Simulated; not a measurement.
# Charge state −1 of Te_Ta in LiTaO3 (R3c)

One charge state (−1) of a substitutional impurity in LiTaO3 (R3c), run in a cell of 80 host atoms with 1 Ta taken out and 1 Te put in.

Calculated with an electronic-structure code; plane-wave PAW DFT, PBEsol; relaxation and single points of a defect supercell at fixed charge in a uniform background.

## (1) Starting point

The cell holds 80 atoms: 16 Li, 1 Te, 15 Ta and 48 O. Cell: a = 10.934 Å, b = 10.934 Å, c = 10.934 Å, α = 56.1°, β = 56.1°, γ = 56.1°. It derives from LiTaO3 (space group R3c). Nearest the centre at fractional (0.500, 0.500, 0.500): Te3 at 0.00 Å, O68 at 1.92 Å, O56 at 1.92 Å, O37 at 1.92 Å, O30 at 2.06 Å, O49 at 2.06 Å, O15 at 2.06 Å, Li2 at 2.99 Å. The cell carries charge −1.

Structure file:

```xyz
80
Lattice="5.1392 2.9671 9.1830 -5.1392 2.9671 9.1830 0.0000 -5.9342 9.1830" Properties=species:S:1:pos:R:3 pbc="T T T"
Li    0.0000    0.0000    3.8900
Li    0.0000    0.0000   10.7772
Te    0.0000    0.0000   13.7634
Ta    0.0000    0.0000    6.8761
O     0.6359    1.5305    7.8359
O    -0.9262    1.2690    5.5401
O     1.5621    0.1676    5.5401
O    -0.6359   -1.4367    5.5401
O    -1.6434   -0.2145    7.8359
O     1.0075   -1.3160    7.8359
Li    0.0000   -2.9671    8.4815
Li    0.0000   -2.9671   15.3687
Ta    0.0000   -2.9671   18.3549
Ta    0.0000   -2.9671   11.4676
O     0.6359   -1.4367   12.4274
O    -0.9262   -1.6981   10.1316
O     1.5621   -2.7995   10.1316
O    -0.6359   -4.4038   10.1316
O    -1.6434   -3.1816   12.4274
O     1.0075   -4.2831   12.4274
Li   -2.5696    1.4836    8.4815
Li   -2.5696    1.4836   15.3687
Ta   -2.5696    1.4836   18.3549
Ta   -2.5696    1.4836   11.4676
O    -1.9337    3.0140   12.4274
O    -3.4958    2.7526   10.1316
O    -1.0075    1.6512   10.1316
O    -3.2055    0.0469   10.1316
O    -4.2130    1.2690   12.4274
O    -1.5621    0.1676   12.4274
Li   -2.5696   -1.4836   13.0730
Li   -2.5696   -1.4836   19.9602
Ta   -2.5696   -1.4836   22.9464
Ta   -2.5696   -1.4836   16.0591
O    -1.9337    0.0469   17.0189
O    -3.4958   -0.2145   14.7231
O    -1.0075   -1.3160   14.7231
O    -3.2055   -2.9202   14.7231
O    -4.2130   -1.6981   17.0189
O    -1.5621   -2.7995   17.0189
Li    2.5696    1.4836    8.4815
Li    2.5696    1.4836   15.3687
Ta    2.5696    1.4836   18.3549
Ta    2.5696    1.4836   11.4676
O     3.2055    3.0140   12.4274
O     1.6434    2.7526   10.1316
O     4.1317    1.6512   10.1316
O     1.9337    0.0469   10.1316
O     0.9262    1.2690   12.4274
O     3.5771    0.1676   12.4274
Li    2.5696   -1.4836   13.0730
Li    2.5696   -1.4836   19.9602
Ta    2.5696   -1.4836   22.9464
Ta    2.5696   -1.4836   16.0591
O     3.2055    0.0469   17.0189
O     1.6434   -0.2145   14.7231
O     4.1317   -1.3160   14.7231
O     1.9337   -2.9202   14.7231
O     0.9262   -1.6981   17.0189
O     3.5771   -2.7995   17.0189
Li    0.0000    2.9671   13.0730
Li    0.0000    2.9671   19.9602
Ta    0.0000    2.9671   22.9464
Ta    0.0000    2.9671   16.0591
O     0.6359    4.4976   17.0189
O    -0.9262    4.2362   14.7231
O     1.5621    3.1347   14.7231
O    -0.6359    1.5305   14.7231
O    -1.6434    2.7526   17.0189
O     1.0075    1.6512   17.0189
Li    0.0000    0.0000   17.6645
Li    0.0000    0.0000   24.5517
Ta    0.0000    0.0000   27.5379
Ta    0.0000    0.0000   20.6506
O     0.6359    1.5305   21.6104
O    -0.9262    1.2690   19.3146
O     1.5621    0.1676   19.3146
O    -0.6359   -1.4367   19.3146
O    -1.6434   -0.2145   21.6104
O     1.0075   -1.3160   21.6104
```

The host's dielectric constants go in as inputs: (5.06, 5.06, 5.17) for the electrons alone, (42.66, 42.66, 37.55) with the ions, from a response run on this crystal (DFPT, PBEsol) at that run's own cell.

The cell's shortest repeat is 10.3 Å.

## (2) Relaxation, PBEsol

Each atom starts 0.05 Å or so off its site in a random direction: a symmetric start keeps its symmetry, and would miss off-centre moves and Jahn–Teller distortions. Forces are taken at one point at (¼, ¼, ¼). The cell holds 1 electron more than the neutral one, with a uniform background that keeps it neutral on the whole.

File qm1.relax/input.yaml:

```yaml
crystal:
  lattice:
    - [2.56960308, 1.48356101, 4.59149847]
    - [-2.56960308, 1.48356101, 4.59149847]
    - [0.0, -2.96712207, 4.59149845]
  atoms:
    - { symbol: Li, position: [0.28240328, 0.28240328, 0.28240328] }
    - { symbol: Li, position: [0.78240328, 0.78240328, 0.78240328] }
    - { symbol: Ta, position: [0.99919127, 0.99919127, 0.99919127] }
    - { symbol: Ta, position: [0.49919127, 0.49919127, 0.49919127] }
    - { symbol: O, position: [0.86454189, 0.61706691, 0.22499564] }
    - { symbol: O, position: [0.36454189, 0.72499564, 0.11706691] }
    - { symbol: O, position: [0.72499564, 0.11706691, 0.36454189] }
    - { symbol: O, position: [0.11706691, 0.36454189, 0.72499564] }
    - { symbol: O, position: [0.22499564, 0.86454189, 0.61706691] }
    - { symbol: O, position: [0.61706691, 0.22499564, 0.86454189] }
  supercell: [2, 2, 2]
  defects: [{ substitution: { at: 2, symbol: Te } }]
total_charge: -1
basis:
  ecutwfc: 420
  xc_grid: 2
hamiltonian:
  xc: pbesol
kpoints:
  mp_grid: { grid: [1, 1, 1], shift: [0.25, 0.25, 0.25] }
scf:
  occupations: { method: fixed }
  max_iter: 80
output:
  forces: true
  charged_corrections:
    epsilon: [5.06, 5.06, 5.17]
    static_epsilon: [42.66, 42.66, 37.55]
relax:
  f_tol: 0.02
  max_steps: 80
  random_displacement: { amplitude: 0.05, seed: 5653 }
checkpoint:
  write: "../qm1.relax.run"
  compress: false
  write_wavefunctions: true
  write_every: 100000
```

Run with:

```console
$ dft run input.yaml --threads 4 --pin off --max-ram 7536MiB --backend cpu --events-out ev --progress --plain --runs-dir out
```

Numbers of over 12 decimals in the logs are rounded to 6 here.

What it wrote:

```text
[... repeated set-up lines and file paths are left out, and long positions are rounded to six places ...]
Engine: dft, aarch64-unknown-linux-gnu
Pseudopotentials: kind: paw
Pseudopotential: Li, paw, valence charge 3, recommended cutoff 420 eV (normal), Li.paw
Pseudopotential: Te, paw, valence charge 16, recommended cutoff 420 eV (normal), Te.paw
Pseudopotential: Ta, paw, valence charge 13, recommended cutoff 420 eV (normal), Ta.paw
Pseudopotential: O, paw, valence charge 6, recommended cutoff 420 eV (normal), O.paw
Functional definition: PBEsol
  exchange = pbesol_x
  correlation = pbesol_c
Crystal: 80 atoms, lattice volume = 840.170 Å³
Basis set: ecut = 420 eV, 16399 PW (Γ), exchange–correlation on 150×150×150 points (8 copies of the dense FFT grid, shifted against one another)
Bands: 354, of which v1, the nominal top of the filled ones, is band 274 counted from 1 (273 counted from 0)
Symmetry: 1 space group operations
k-points: 1
Non-local potential: Li, projectors of the file, l = 0: 3, l = 1: 2, l = 2: 1
Non-local potential: Te, projectors of the file, l = 0: 2, l = 1: 2, l = 2: 2, l = 3: 2
Non-local potential: Ta, projectors of the file, l = 0: 3, l = 1: 2, l = 2: 2, l = 3: 1
Non-local potential: O, projectors of the file, l = 0: 2, l = 1: 2, l = 2: 1
PAW form: soft (Blöchl's): semilocal exchange-correlation on the pseudo side does not see the compensation charge
PAW frozen core: Te, regenerated for the run's functional, and the local potential with it (the file was generated under x = pbe(κ = 0.804, μ = 0.219515), c = pbe(β = 0.066725))
PAW frozen core: Ta, regenerated for the run's functional, and the local potential with it (the file was generated under x = pbe(κ = 0.804, μ = 0.219515), c = pbe(β = 0.066725))
PAW frozen core: O, regenerated for the run's functional, and the local potential with it (the file was generated under x = pbe(κ = 0.804, μ = 0.219515), c = pbe(β = 0.066725))
PAW one-centre angular grid: Li, 110 points (default); XC on 64 Gauss nodes
PAW one-centre angular grid: Te, 590 points (default); XC on 64 Gauss nodes
PAW one-centre angular grid: Ta, 590 points (default); XC on 64 Gauss nodes
PAW one-centre angular grid: O, 110 points (default); XC on 64 Gauss nodes
Initial density: superposition of atomic densities (neutral atoms scaled as one to the charged cell's electrons: chi_scale 0, normalization atom), corrected by the library's trained network
Initial wavefunctions: pseudopotential atomic-orbital guess
Functional: x = pbesol(κ = 0.804, μ = 0.123457), c = pbesol(β = 0.046)
SCF iter   1: F=—  HF=-184246.694099 eV  |F-HF|=—  |Δ(HF+E_count)|=         —  Δρ=2.26e-2  dr2=4.99e0  ethr=1.77e-3  ⟨swp⟩=5.0  Hψ=1079  notcnv=0  defer=77
preconditioner: auto → Resta (q_TF=auto, 2.541 Å⁻¹)  ε∞=5.0  [insulator: Δε(μ)=1.002 eV  Ē_g=12.569 eV  n_scr=234 (ndim 8)  ℏωp=25.2 eV  f_vac=0.019  ε∞_Penn≈5.0]
SCF iter   2: F=—  HF=-184245.573097 eV  |F-HF|=—  |Δ(HF+E_count)|=    1.12e0  Δρ=7.21e-3  dr2=4.52e-1  ethr=9.10e-4  ⟨swp⟩=2.0  Hψ=512  notcnv=0  defer=75
SCF iter   3: F=—  HF=-184245.475953 eV  |F-HF|=—  |Δ(HF+E_count)|=   9.71e-2  Δρ=2.96e-3  dr2=1.19e-1  ethr=8.24e-5  ⟨swp⟩=2.0  Hψ=512  notcnv=0  defer=78
SCF iter   4: F=—  HF=-184245.446073 eV  |F-HF|=—  |Δ(HF+E_count)|=   2.99e-2  Δρ=1.13e-3  dr2=1.50e-2  ethr=2.17e-5  ⟨swp⟩=4.0  Hψ=527  notcnv=0  defer=78
SCF iter   5: F=—  HF=-184245.442761 eV  |F-HF|=—  |Δ(HF+E_count)|=   3.31e-3  Δρ=6.45e-4  dr2=4.41e-3  ethr=2.74e-6  ⟨swp⟩=3.0  Hψ=476  notcnv=0  defer=78
SCF iter   6: F=—  HF=-184245.442079 eV  |F-HF|=—  |Δ(HF+E_count)|=   6.82e-4  Δρ=1.65e-4  dr2=3.01e-4  ethr=8.04e-7  ⟨swp⟩=2.0  Hψ=505  notcnv=0  defer=78
SCF iter   7: F=—  HF=-184245.442071 eV  |F-HF|=—  |Δ(HF+E_count)|=   8.29e-6  Δρ=6.85e-5  dr2=5.25e-5  ethr=5.49e-8  ⟨swp⟩=2.0  Hψ=472  notcnv=0  defer=78
SCF iter   8: F=—  HF=-184245.442073 eV  |F-HF|=—  |Δ(HF+E_count)|=   1.53e-6  Δρ=4.71e-5  dr2=1.84e-5  ethr=1.82e-9  ⟨swp⟩=5.0  Hψ=1096  notcnv=0
SCF iter   9: F=-184245.442071 eV  HF=-184245.442070 eV  |F-HF|=2.76e-7  |Δ(HF+E_count)|=   2.25e-6  Δρ=8.97e-6  dr2=6.34e-7  ethr=1.82e-9  ⟨swp⟩=4.0  Hψ=970  notcnv=0
SCF 1 converged in 9 iterations: F = -184245.442071 eV  dr2 = 6.34e-7
  greatest PAW one-centre occupation: 1.000 electrons in one spin orbital (limit 2), on the Ta atom at site 42 (counted from 0), in its partial waves of l = 0
relax step   1: F+E_penalty+E_count = -184245.44207064 eV  Δ(F+E_penalty+E_count) = +0.000e0 eV  max|allowed force component| = 2.943e0 eV/Å  Δτ_max = 0.0000 Å  (9 SCF iters, dr2 threshold 1.00e-5 eV, accepted)
[... the SCF cycles and remarks between the steps are left out from here to the last step ...]
relax step   2: F+E_penalty+E_count = -184247.75918515 eV  Δ(F+E_penalty+E_count) = -2.317e0 eV  max|allowed force component| = 1.339e0 eV/Å  Δτ_max = 0.1594 Å  (6 SCF iters, dr2 threshold 1.00e-4 eV, accepted)
relax step   3: F+E_penalty+E_count = -184247.53234569 eV  Δ(F+E_penalty+E_count) = +2.268e-1 eV  max|allowed force component| = 1.494e0 eV/Å  Δτ_max = 0.2000 Å  (7 SCF iters, dr2 threshold 1.00e-4 eV, rejected (line search))
relax step   4: F+E_penalty+E_count = -184248.21934928 eV  Δ(F+E_penalty+E_count) = -4.602e-1 eV  max|allowed force component| = 6.266e-1 eV/Å  Δτ_max = 0.1000 Å  (10 SCF iters, accepted)
relax step   5: F+E_penalty+E_count = -184248.26185117 eV  Δ(F+E_penalty+E_count) = -4.250e-2 eV  max|allowed force component| = 4.868e-1 eV/Å  Δτ_max = 0.1000 Å  (6 SCF iters, dr2 threshold 8.13e-5 eV, accepted)
relax step   6: F+E_penalty+E_count = -184248.28943597 eV  Δ(F+E_penalty+E_count) = -2.758e-2 eV  max|allowed force component| = 1.061e-1 eV/Å  Δτ_max = 0.0536 Å  (5 SCF iters, dr2 threshold 5.19e-5 eV, accepted)
relax step   7: F+E_penalty+E_count = -184248.29555381 eV  Δ(F+E_penalty+E_count) = -6.118e-3 eV  max|allowed force component| = 6.356e-2 eV/Å  Δτ_max = 0.0192 Å  (7 SCF iters, dr2 threshold 7.03e-7 eV, accepted)
relax step   8: F+E_penalty+E_count = -184248.29653927 eV  Δ(F+E_penalty+E_count) = -9.855e-4 eV  max|allowed force component| = 5.685e-2 eV/Å  Δτ_max = 0.0299 Å  (9 SCF iters, accepted)
relax step   9: F+E_penalty+E_count = -184248.29935398 eV  Δ(F+E_penalty+E_count) = -2.815e-3 eV  max|allowed force component| = 1.951e-2 eV/Å  Δτ_max = 0.0157 Å  (6 SCF iters, dr2 threshold 1.16e-6 eV, accepted)
iter 1 solved again at ethr=6.27e-11 eV; its pass at ethr=3.10e-3 eV (dr2=3.43e-7 eV) is discarded
SCF iter   1: F=—  HF=-184248.299347 eV  |F-HF|=—  |Δ(HF+E_count)|=         —  Δρ=6.37e-6  dr2=3.43e-7  ethr=6.27e-11  ⟨swp⟩=1.0  Hψ=811  notcnv=0  defer=74
SCF iter   2: F=—  HF=-184248.299354 eV  |F-HF|=—  |Δ(HF+E_count)|=   7.50e-6  Δρ=3.72e-6  dr2=1.36e-7  ethr=6.27e-11  ⟨swp⟩=2.0  Hψ=539  notcnv=0  defer=74
SCF iter   3: F=-184248.299354 eV  HF=-184248.299354 eV  |F-HF|=8.88e-9  |Δ(HF+E_count)|=   5.56e-8  Δρ=2.27e-6  dr2=5.85e-8  ethr=1.82e-11  ⟨swp⟩=3.0  Hψ=890  notcnv=0
SCF 10 converged in 3 iterations: F = -184248.299354 eV  dr2 = 5.85e-8
relax step  10: F+E_penalty+E_count = -184248.29935406 eV  Δ(F+E_penalty+E_count) = -8.065e-8 eV  max|allowed force component| = 1.951e-2 eV/Å  Δτ_max = 0.0000 Å  (3 SCF iters, accepted)
NSCF: frozen V_eff on 1 k-points
the band table was solved once a step of the walk had ended and its energy, with any forces and stress, was formed, with the checks that follow a solve (1519 applications of the Hamiltonian). They found nothing against the state; [...]
SCF converged after 3 iterations
Free energy (F): -184248.299354 eV
Harris-Foulkes:  -184248.299354 eV  (|F-HF|=8.88e-9)
Internal energy: -184248.299354 eV  (E = F + TS)
E sigma→0 (E₀):  -184248.299354 eV
Fermi energy:    9.356690 eV
--- Per-component energies (eV) ---
  E_band       = -4705.797625
  E_kinetic    = 14419.546729
  E_local      = -31845.823946  (includes V_loc(G=0)·N_el)
  E_nonlocal   = 1741.436472
  E_hartree    = 11439.455812
  E_xc         = -7054.469791
  E_vxc        = -7880.903510  (∫ρ·V_xc dr)
  E_paw        = -136309.516505  (= ΣΔE_a)
  E_vpaw       = -4019.085463  (= ΣTr[D̂ρ^β])
  E_aug_tail   = 0.120902  (compensation charges beyond the density's cutoff)
  E_ewald      = -36644.322359
  E_core_change = 5.273332  (= ΣΔE_core)
  E_smearing   = -0.000000  (= −TS)
  E_closure    = 0.000000  (closes the sum)
  E_deformation_potential = -18.121092  (in the stress; not in F)
  Σ components = -184248.299354   (vs F -184248.299354, Δ=0.00e0)
--- Forces (eV/Å), atoms counted from 1 ---
  atom   1  Li     0.00028311    -0.00077019     0.00341666
  atom   2  Li     0.00091946     0.00070978     0.00584163
  atom   3  Te     0.01906868    -0.00567086     0.00839854
  [... 11 atoms left out ...]
  atom  15  O     -0.00706077    -0.00433839    -0.00101095
  [... 14 atoms left out ...]
  atom  30  O     -0.00775090     0.00206493    -0.00456035
  [... 6 atoms left out ...]
  atom  37  O      0.01058354     0.00325505    -0.00030575
  [... 11 atoms left out ...]
  atom  49  O      0.00945164     0.00189690     0.00064244
  [... 1 atom left out ...]
  atom  51  Li     0.00147641     0.00565317     0.00200254
  [... 4 atoms left out ...]
  atom  56  O     -0.01552711     0.00594790    -0.00250408
  [... 4 atoms left out ...]
  atom  61  Li    -0.00190113    -0.00127095     0.00226074
  [... 6 atoms left out ...]
  atom  68  O     -0.00053347    -0.00208347     0.00145135
  [... 12 atoms left out ...]
  max |Σ_I F_I| component: 3.44e-5 eV/Å
--- Charged-cell corrections in eV (Makov–Payne, q = -1.000 e, ε = [42.660, 42.660, 37.550]) ---
  F (periodic)     = -184248.299354  (uncorrected; the corrections below are reported, never added to it)
  E_corr1          = +0.053693  (monopole, q²α_M/2ε̄L, of the cell on which ε is isotropic)
  F Makov-Payne    = -184248.245661  (F + E_corr1; no measured alignment; for a localised charge, not one spread in a band: unchecked)
  no potential alignment in this run, which stands beside a crystal: run the host's input off dft write-host-input, and read the two finished runs by dft place-levels (neither reads a slab, a wire or a sheet, whose cell leaves a vacuum)
--- Band table (eV) ---
  k-point 0: bands = ["-59.2177", "-59.2160", "-59.1617", "-59.1611", [... 346 left out ...] "18.0832", "18.1367", "18.2055", "18.2385"]
--- Relaxed structure (10 steps of the walk, 9 accepted, 0 SCFs on fresh bases) ---
  F+E_penalty+E_count = -184248.29935406 eV   max|allowed force component| = 1.951e-2 eV/Å
  atoms:
    - { symbol: Li, position: [0.140422, 0.141806, 0.140844] }
    - { symbol: Li, position: [0.392201, 0.393450, 0.392546] }
    - { symbol: Te, position: [0.500371, 0.502075, 0.500496] }
    [... 11 atoms left out ...]
    - { symbol: O, position: [0.437795, 0.288390, 0.616716] }
    [... 14 atoms left out ...]
    - { symbol: O, position: [0.287714, 0.617607, 0.438011] }
    [... 6 atoms left out ...]
    - { symbol: O, position: [0.352482, 0.555624, 0.700235] }
    [... 11 atoms left out ...]
    - { symbol: O, position: [0.616187, 0.439160, 0.287606] }
    [... 1 atom left out ...]
    - { symbol: Li, position: [0.644372, 0.139488, 0.641531] }
    [... 4 atoms left out ...]
    - { symbol: O, position: [0.700357, 0.353992, 0.554380] }
    [... 4 atoms left out ...]
    - { symbol: Li, position: [0.641140, 0.645838, 0.138192] }
    [... 6 atoms left out ...]
    - { symbol: O, position: [0.553789, 0.701339, 0.353358] }
    [... 12 atoms left out ...]
```

Run time: 2.6 min. Hardware: 4 threads of Arm Neoverse V1, shared host; peak memory 2 GiB; 9.8 min of CPU time.

The steps of the relaxation:

```csv
step,energy less that of the first step (eV),largest force component (eV/Å)
1,0.0000,2.9427
2,-2.3171,1.3390
3,-2.0903,1.4936
4,-2.7773,0.6266
5,-2.8198,0.4868
6,-2.8474,0.1061
7,-2.8535,0.0636
8,-2.8545,0.0568
9,-2.8573,0.0195
10,-2.8573,0.0195
```

Relaxation step 3 was tried and not accepted.

The atoms that moved most (Å, from the sites as typed, ahead of the random displacement, the mean shift of all atoms taken out):

```csv
atom,dx,dy,dz,length
O15,0.139,-0.070,-0.100,0.185
O49,-0.009,0.154,-0.099,0.183
O30,-0.126,-0.082,-0.096,0.179
O56,0.144,0.051,0.046,0.159
O68,-0.115,0.095,0.043,0.156
O37,-0.029,-0.147,0.042,0.155
O17,0.000,-0.034,-0.051,0.062
O46,0.030,0.018,-0.050,0.061
```

The largest force component ends at 0.0195 eV/Å, within the tolerance of 0.02 eV/Å. The energy fell by 2.86 eV, counted from the randomly displaced start.

Neighbours of Te3 at the end:

```
atom  distance (Å)
 O68         2.033
 O37         2.038
 O56         2.042
 O30         2.236
 O49         2.240
 O15         2.245
 Li2         2.982
Li31         3.076
Li61         3.078
Li51         3.081
```

(Continued in part 2 of 2.)

[Logs are printed without paths, hosts, clocks, repeated set-up lines and the standing remarks that a program may print on its own settings, such as how far it seeks lower states.]

[Hosts, paths, dates, database ids (printed as entryN), source tags and the programs' standing remarks are cut or masked in the printed files.]

[A defect's name tells the site on which it was built; relaxed atoms can leave that site.]

[For some hosts the program warned that the k-mesh of the response run may be too coarse for force constants and the static dielectric constant; such warnings are not shown here.]
